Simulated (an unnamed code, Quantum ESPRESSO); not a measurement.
# Bands by layer and vacuum level of monolayer LaI2, part 3 of 4

Aim: the bands that angle-resolved photoemission would see on monolayer LaI2, and the vacuum level. Spin–orbit coupling is left out of the bands unless a step names it.

The unnamed code and Quantum ESPRESSO 7.5; DFT, LDA+U, plane-wave PAW, default files, scalar-relativistic (the session's first sound run).

So far, work function, upper face (eV): step 3 (relaxing the atoms) 4.01.

### Step 4. Bands by layer (continued)

Peaks of A(k,E) at the labelled points: for each region the eleven nearest the zero at most, each over 6 % of that point's highest, and the highest may be left out; weight and spread sum the levels within three half widths or 0.3 eV, so near peaks share levels. Peaks of the spectral function, the first 40 of 72 rows:

| point | weight on | E (eV) | A (1/eV) | weight near the peak | rms spread of levels (eV) |
| --- | --- | --- | --- | --- | --- |
| M | total | -5.4 | 24.81 | 4 | 0 |
| M | total | -4.82 | 13.36 | 2 | 0 |
| M | total | -4.5 | 25.7 | 4 | 0 |
| M | total | -2.48 | 12.75 | 2 | 0 |
| M | total | 0.6 | 12.78 | 2 | 0 |
| M | total | 2.82 | 25.8 | 4 | 0 |
| M | total | 3.36 | 16.44 | 8 | 0.069 |
| M | total | 3.52 | 38.34 | 8 | 0.069 |
| M | top | -5.4 | 8.044 | 1.298 | 0 |
| M | top | -4.82 | 3.237 | 0.47 | 0 |
| M | top | -4.5 | 9.477 | 1.482 | 0 |
| M | top | -2.48 | 3.842 | 0.603 | 0 |
| M | top | 0.6 | 3.76 | 0.589 | 0 |
| M | top | 2.82 | 5.334 | 0.83 | 0 |
| M | top | 3.36 | 5.219 | 1.158 | 0.068 |
| M | top | 3.5 | 2.913 | 1.158 | 0.068 |
| M | middle | -4.82 | 3.576 | 0.562 | 0 |
| M | middle | -4.5 | 1.647 | 0.246 | 0 |
| M | middle | 2.82 | 5.545 | 0.84 | 0 |
| M | middle | 3.52 | 26.53 | 4.52 | 0.04 |
| Γ | total | -5.42 | 12.59 | 2 | 0 |
| Γ | total | -3.2 | 13.74 | 6 | 0.118 |
| Γ | total | -2.96 | 26.01 | 6 | 0.118 |
| Γ | total | -2.48 | 24.9 | 4 | 0 |
| Γ | total | -1.36 | 12.83 | 2 | 0 |
| Γ | total | 0.7 | 12.79 | 2 | 0 |
| Γ | total | 2.44 | 12.98 | 2 | 0 |
| Γ | total | 3.12 | 22.35 | 4 | 0.02 |
| Γ | top | -5.42 | 2.903 | 0.461 | 0 |
| Γ | top | -3.2 | 4.226 | 1.954 | 0.116 |
| Γ | top | -2.96 | 8.723 | 1.954 | 0.116 |
| Γ | top | -2.48 | 9.08 | 1.462 | 0 |
| Γ | top | -1.36 | 0.559 | 0.083 | 0 |
| Γ | top | 0.7 | 2.979 | 0.466 | 0 |
| Γ | top | 2.44 | 4.307 | 0.673 | 0 |
| Γ | top | 3.1 | 1.422 | 0.226 | 0.016 |
| Γ | top | 3.54 | 5.015 | 0.823 | 0.025 |
| Γ | middle | -5.42 | 3.38 | 0.537 | 0 |
| Γ | middle | -1.36 | 7.718 | 1.211 | 0 |
| Γ | middle | 0.7 | 2.945 | 0.459 | 0 |

The DOS has structure finer than the step of the table below, so its rows give means over 1 eV, whole bins alone (the curve runs from -19.7 to 3.27 eV). Peaks (eV: height): total -17.4: 9.09, -13.6: 10.9, -3.1: 6.76, 2.8: 7.50; I 5p -4.8: 4.45, -4.4: 4.14, -3.1: 5.88, 2.8: 1.11; La 5d 0.0: 1.69, 0.8: 2.16, 2.2: 3.45, 2.8: 4.39; La 6s -5.3: 0.240, -4.4: 0.172, 2.6: 0.287, 2.9: 0.429; La 6p -13.6: 0.546, -4.7: 0.0897.

Table of DOS by E, zero at the Fermi level; means over each step; 7 of 8 lines; values in states/eV/cell:

| E (eV) | total | I 5p | La 5d | La 6s | La 6p | I 5s | La 4f |
| --- | --- | --- | --- | --- | --- | --- | --- |
| -19 | 0 | 0 | 0 | 0 | 0 | 0 | 0 |
| -18 | 2.26 | 0.0564 | 0.0194 | 0.0195 | 0 | 0.105 | 3.3e-4 |
| -17 | 3.74 | 0.0526 | 0.0253 | 0.0206 | 0 | 0.0378 | 8.2e-4 |
| -16 | 0 | 0 | 0 | 0 | 0 | 0 | 0 |
| -15 | 0.00707 | 1.0e-5 | 0 | 0.00165 | 4.8e-5 | 0.00536 | 0 |
| -14 | 3.32 | 0.00957 | 0.165 | 0.115 | 0.164 | 2.86 | 0.00331 |
| -13 | 0.673 | 0.00140 | 0.0244 | 0.00302 | 0.0247 | 0.617 | 0.00190 |
| -12 | 0 | 0 | 0 | 0 | 0 | 0 | 0 |
| -11 | 0 | 0 | 0 | 0 | 0 | 0 | 0 |
| -10 | 0 | 0 | 0 | 0 | 0 | 0 | 0 |
| -9 | 0 | 0 | 0 | 0 | 0 | 0 | 0 |
| -8 | 0 | 0 | 0 | 0 | 0 | 0 | 0 |
| -7 | 0 | 0 | 0 | 0 | 0 | 0 | 0 |
| -6 | 0.281 | 0.200 | 0.0347 | 0.0423 | 0.00117 | 0.00146 | 1.3e-4 |
| -5 | 3.92 | 3.06 | 0.581 | 0.153 | 0.0472 | 0.0446 | 0.0134 |
| -4 | 2.90 | 2.45 | 0.286 | 0.0543 | 0.0483 | 0.0328 | 0.0144 |
| -3 | 4.55 | 4.02 | 0.397 | 0.0207 | 0.0288 | 0.0213 | 0.0382 |
| -2 | 0.345 | 0.321 | 0.0148 | 0 | 9.3e-4 | 4.2e-5 | 0.00748 |
| -1 | 0.257 | 0.0181 | 0.228 | 0.00243 | 3.0e-4 | 4.3e-4 | 0.00177 |
| 0 | 0.985 | 0.0706 | 0.863 | 0.00876 | 0.00361 | 8.7e-4 | 0.00897 |
| 1 | 1.49 | 0.0982 | 1.22 | 0.0390 | 0.00566 | 0.00359 | 0.0408 |
| 2 | 2.73 | 0.285 | 1.87 | 0.0358 | 0.00224 | 0.0726 | 0.119 |

Simulated valence spectra by photon energy, shown to 13 eV, since a deeper line would dwarf them at some energies; the 100 % can be that line's tail at the edge; this run's widths, added to any smearing of the DOS itself: Gaussian 0.1 eV, Lorentzian 0.1 eV plus 0.03 an eV of depth. The intensity by binding energy, zero at the Fermi level; values in % of the maximum within 13 eV:

| binding energy (eV) | 21.2 eV | 40.8 eV | 60 eV | 1486.7 eV | 5950 eV |
| --- | --- | --- | --- | --- | --- |
| -1 | 0.584 | 0.567 | 0.545 | 0.599 | 0.544 |
| 0 | 20.7 | 15.7 | 12.6 | 13.7 | 6.61 |
| 1 | 7.88 | 6.25 | 5.22 | 5.68 | 3.37 |
| 2 | 7.51 | 7.80 | 8.34 | 7.80 | 7.83 |
| 3 | 96.6 | 97.0 | 97.8 | 96.9 | 97.0 |
| 4 | 47.6 | 47.4 | 47.1 | 47.8 | 47.7 |
| 5 | 72.1 | 70.0 | 68.1 | 70.5 | 68.7 |
| 6 | 6.32 | 6.29 | 6.17 | 6.55 | 6.59 |
| 7 | 1.25 | 1.38 | 1.44 | 1.61 | 1.72 |
| 8 | 0.599 | 0.783 | 0.895 | 1.08 | 1.24 |
| 9 | 0.359 | 0.609 | 0.788 | 1.01 | 1.25 |
| 10 | 0.241 | 0.595 | 0.898 | 1.20 | 1.57 |
| 11 | 0.174 | 0.723 | 1.32 | 1.77 | 2.43 |
| 12 | - | 1.20 | 2.78 | 3.63 | 5.19 |

Maxima picked by a test of local sharpness, so broad peaks and shoulders can be missing; peaks within 0.45 eV of a curve's cut are left out. Valence peaks, by row:

| photon energy (eV) | binding energy (eV) | height (% of the maximum within 13 eV) | main shell | its share (%) |
| --- | --- | --- | --- | --- |
| 21.2 | 4.8 | 81.62 | I 5p | 81.24 |
| 21.2 | 4.45 | 76.49 | I 5p | 84.4 |
| 21.2 | 3.1 | 100 | I 5p | 87.07 |
| 21.2 | 1.35 | 4.304 | La 5d | 64.61 |
| 21.2 | 0.9 | 10.18 | La 5d | 85.65 |
| 21.2 | 0.35 | 30.92 | La 5d | 91.31 |
| 21.2 | 0.1 | 31.25 | La 5d | 93.63 |
| 40.8 | 17.4 | 86.99 | La 5p | 96.77 |
| 40.8 | 13.65 | 22.24 | I 5s | 76.8 |
| 40.8 | 4.8 | 80.07 | I 5p | 84.84 |
| 40.8 | 4.45 | 75.91 | I 5p | 87.13 |
| 40.8 | 3.1 | 100 | I 5p | 89.21 |
| 40.8 | 0.9 | 7.949 | La 5d | 78.71 |
| 40.8 | 0.35 | 23.43 | La 5d | 86.47 |
| 40.8 | 0.1 | 23.49 | La 5d | 89.34 |
| 60 | 17.4 | 76.28 | La 5p | 94.08 |
| 60 | 13.65 | 74.88 | I 5s | 93.83 |
| 60 | 4.75 | 78.86 | I 5p | 85.16 |
| 60 | 4.45 | 75.49 | I 5p | 86.01 |
| 60 | 3.1 | 100 | I 5p | 87.58 |
| 60 | 0.9 | 6.541 | La 5d | 67.68 |
| 60 | 0.35 | 18.57 | La 5d | 77.16 |
| 60 | 0.1 | 18.59 | La 5d | 79.89 |
| 1487 | 17.4 | 157.2 | La 5p | 96.76 |
| 1487 | 13.65 | 90.33 | I 5s | 93.72 |
| 1487 | 4.8 | 80.74 | I 5p | 85.25 |
| 1487 | 4.45 | 76.72 | I 5p | 87.35 |
| 1487 | 3.1 | 100 | I 5p | 90.38 |
| 1487 | 0.9 | 7.139 | La 5d | 75.33 |
| 1487 | 0.35 | 20.57 | La 5d | 84.63 |
| 1487 | 0.1 | 20.5 | La 5d | 88.02 |
| 5950 | 17.4 | 188.8 | La 5p | 96.55 |
| 5950 | 13.65 | 136.1 | I 5s | 96.87 |
| 5950 | 4.75 | 79.88 | I 5p | 91.46 |
| 5950 | 4.45 | 76.63 | I 5p | 92.17 |
| 5950 | 3.1 | 100 | I 5p | 95.28 |
| 5950 | 0.35 | 10.18 | La 5d | 68.38 |
| 5950 | 0.1 | 9.654 | La 5d | 74.7 |

From the Fermi level. The planar mean, electrostatic potential by z:

z (Å), planar mean, electrostatic potential (eV) and a bar from the least value:
```
      0.0        4.1 ##############################
      0.5        4.1 ##############################
      1.0        4.1 ##############################
      1.5        4.1 ##############################
      2.0        4.1 ##############################
      2.5        4.1 ##############################
      3.0        4.1 ##############################
      3.5        4.1 ##############################
      4.0        4.1 ##############################
      4.5        4.1 ##############################
      5.0        4.1 ##############################
      5.5        4.0 ##############################
      6.0        3.5 #############################
      6.5        1.3 ########################
      7.0       -2.5 ################
      7.5       -2.8 ################
      8.0       -4.6 ############
      8.5       -5.3 ##########
      9.0       -9.5 #
      9.5      -10.2 
     10.0       -7.7 #####
     10.5       -4.9 ###########
     11.0       -3.7 ##############
     11.5       -2.8 ################
     12.0       -1.2 ###################
     12.5        2.7 ###########################
     13.0        3.8 #############################
     13.5        4.1 ##############################
     14.0        4.1 ##############################
     14.5        4.1 ##############################
     15.0        4.1 ##############################
     15.5        4.1 ##############################
     16.0        4.1 ##############################
     16.5        4.1 ##############################
     17.0        4.1 ##############################
     17.5        4.1 ##############################
     18.0        4.1 ##############################
     18.5        4.1 ##############################
```

Sums over each group's atoms; left-over states aren't shared out by site. Site centres, by row:

| group | element | shell | occupied states | centre of occupied part (eV) | centre up to the window's top (eV) |
| --- | --- | --- | --- | --- | --- |
| layer 1 | I | 5s | 1.865 | -13.57 | -12.88 |
| layer 1 | I | 5p | 5.124 | -4.021 | -3.404 |
| layer 2 | La | 6s | 0.439 | -8.404 | -4.231 |
| layer 2 | La | 5p | 5.658 | -17.39 | -17.39 |
| layer 2 | La | 6p | 0.3182 | -9.783 | -9.329 |
| layer 2 | La | 5d | 2.429 | -3.796 | 0.3302 |
| layer 2 | La | 4f | 0.08748 | -3.961 | 2.268 |
| layer 3 | I | 5s | 1.865 | -13.57 | -12.88 |
| layer 3 | I | 5p | 5.124 | -4.021 | -3.404 |

Window up to 3.3 eV. Shell moments, by row:

| element | shell | occupied states an atom | centre of occupied part (eV) | rms width of occupied part (eV) | centre up to the window's top (eV) | rms width up to the window's top (eV) |
| --- | --- | --- | --- | --- | --- | --- |
| I | 5s | 1.865 | -13.57 | 1.744 | -12.88 | 3.671 |
| I | 5p | 5.124 | -4.021 | 1.725 | -3.404 | 2.524 |
| La | 6s | 0.439 | -8.404 | 5.035 | -4.231 | 6.626 |
| La | 5p | 5.658 | -17.39 | 0.2676 | -17.39 | 0.2676 |
| La | 6p | 0.3182 | -9.783 | 4.769 | -9.329 | 5.183 |
| La | 5d | 2.429 | -3.796 | 3.973 | 0.3302 | 3.54 |
| La | 4f | 0.08748 | -3.961 | 3.138 | 2.268 | 2.171 |

The spectra weight each projected shell by its atomic cross section (Dirac–Hartree–Slater) and angular factor, for unpolarised light with the analyser at 60° from the beam. Broadening, on top of any smearing of the DOS itself: a Gaussian of 0.1 eV and a Lorentzian of 0.1 eV plus 0.03 times the binding energy (full widths), Fermi edge at 20 K. Each atom is damped by exp[−depth/(λ cos θ)], θ = 75° from the normal, λ from the universal curve. Curves are cut 10 eV under the photon energy, above any shell that the free atom's threshold puts out of reach, or at the lower edge of the window: 11.2 eV at 21.2 eV, 19.8 eV at 40.8 eV, 19.8 eV at 60 eV, 19.8 eV at 1486.7 eV and 19.8 eV at 5950 eV. Dipole terms alone, which is rough above 3 keV; no background, satellites or final-state effects.

How the area divides among the shells (%):

| shell | 21.2 eV | 40.8 eV | 60 eV | 1486.7 eV | 5950 eV |
| --- | --- | --- | --- | --- | --- |
| I 5s | 0.0 | 4.9 | 18.6 | 17.0 | 23.1 |
| I 5p | 77.4 | 51.6 | 46.4 | 36.4 | 33.4 |
| La 5p | 0.0 | 30.9 | 24.1 | 38.9 | 40.6 |
| La 5d | 22.5 | 11.5 | 7.4 | 6.9 | 2.4 |
| La 4f | 0.1 | 0.9 | 3.2 | 0.3 | 0.0 |

Cross sections used, in Mb an electron:

| shell | 21.2 eV | 40.8 eV | 60 eV | 1486.7 eV | 5950 eV |
| --- | --- | --- | --- | --- | --- |
| I 5s | - | 0.050 | 0.063 | 9.6e-4 | 7.1e-5 |
| I 5p | 1.9 | 0.19 | 0.062 | 7.5e-4 | 3.8e-5 |
| La 5p | - | 0.55 | 0.15 | 0.0016 | 8.5e-5 |
| La 5d | 3.4 | 0.48 | 0.10 | 6.5e-4 | 1.2e-5 |
| La 4f | 0.28 | 1.1 | 1.3 | 8.8e-4 | 3.1e-6 |

Regions along c: top from 10.8 to 15.3 Å, middle from 8.8 to 10.0 Å.

States with weight above 0.08 nearest the zero at M of the zone, within the window kept, -5.8 to 3.6 eV (levels that the program groups as degenerate share a row):

| E (eV) | weight, total | weight, top | weight, middle | spin |
| --- | --- | --- | --- | --- |
| -2.48 | 1.00 | 0.30 | 0.06 | down |
| -2.48 | 1.00 | 0.30 | 0.06 | up |
| 0.60 | 1.00 | 0.29 | 0.10 | down |
| 0.60 | 1.00 | 0.29 | 0.10 | up |
| 2.82 | 2.00 | 0.41 | 0.42 | down |
| 2.82 | 2.00 | 0.41 | 0.42 | up |
| 3.37 | 1.00 | 0.39 | 0.14 | down |
| 3.37 | 1.00 | 0.39 | 0.14 | up |
| 3.51 | 1.00 | 0.17 | 0.49 | down |
| 3.51 | 1.00 | 0.17 | 0.49 | up |

States with weight above 0.08 nearest the zero at Γ of the zone, within the window kept, -5.8 to 3.6 eV (levels that the program groups as degenerate share a row):

| E (eV) | weight, total | weight, top | weight, middle | spin |
| --- | --- | --- | --- | --- |
| -2.96 | 2.00 | 0.67 | 0.09 | down |
| -2.96 | 2.00 | 0.67 | 0.09 | up |
| -2.47 | 2.00 | 0.73 | 0.11 | down |
| -2.47 | 2.00 | 0.73 | 0.11 | up |
| -1.36 | 1.00 | 0.04 | 0.61 | down |
| -1.36 | 1.00 | 0.04 | 0.61 | up |
| 0.70 | 1.00 | 0.23 | 0.23 | down |
| 0.70 | 1.00 | 0.23 | 0.23 | up |
| 2.44 | 1.00 | 0.34 | 0.16 | down |
| 2.44 | 1.00 | 0.34 | 0.16 | up |

States with weight above 0.08 nearest the zero at X of the zone, within the window kept, -5.8 to 3.6 eV (levels that the program groups as degenerate share a row):

| E (eV) | weight, total | weight, top | weight, middle | spin |
| --- | --- | --- | --- | --- |
| -2.12 | 1.00 | 0.37 | 0.03 | down |
| -2.12 | 1.00 | 0.37 | 0.03 | up |
| -0.54 | 1.00 | 0.11 | 0.53 | down |
| -0.54 | 1.00 | 0.11 | 0.53 | up |
| 1.90 | 1.00 | 0.10 | 0.24 | down |
| 1.90 | 1.00 | 0.10 | 0.24 | up |
| 2.04 | 1.00 | 0.16 | 0.18 | down |
| 2.04 | 1.00 | 0.16 | 0.18 | up |
| 2.86 | 1.00 | 0.16 | 0.55 | down |
| 2.86 | 1.00 | 0.16 | 0.55 | up |

The largest force component on a free atom is 0.070 eV/Å. The relaxation held a dispersion term that this run leaves out, so the two needn't agree; the term doesn't enter the levels. The work function differs by 0.12 eV from that of the relaxation's coarser mesh, a measure of the mesh error. The starting moments died away, so the state found is non-magnetic. At the Fermi level the DOS is 1.78 states/eV a cell, and on the broadened curves La 5d holds 88 % of the total there.

Measured cost of this study's runs, whether or not they are used above (unnamed code, LaI2, 3 atoms, cutoff 420 eV), all on 4 threads of Arm Neoverse V2, shared host:

| run | level | k-mesh | dense mesh | wall time |
| --- | --- | --- | --- | --- |
| SCF, fields at the nuclei and DOS | LDA+U | 10×10×10 | 14×14×14 | 18 s |
| cell relaxation | LDA+U+D3(BJ), spin-polarised | 6×6×1 | – | 18 s |
| SCF, states at listed k-points, fields at the nuclei and DOS | LDA+U, spin-polarised | 8×8×1 | – | 18 s |
| SCF and states at listed k-points | PBEsol+U, spin-polarised | 8×8×1 | – | 18 s |

[end of part 3 of 4]

[Logs are printed without paths, hosts, clocks, repeated set-up lines and the standing remarks that a program may print on its own settings, such as how far it seeks lower states.]

[Hosts, paths, dates, database ids (printed as entryN), source tags and the programs' standing remarks are cut or masked in the printed files.]

[Maps of the electrostatic potential energy from the unnamed code leave out the sawtooth potential of an applied field or a dipole correction, so their vacuum need not be flat; work functions include it.]
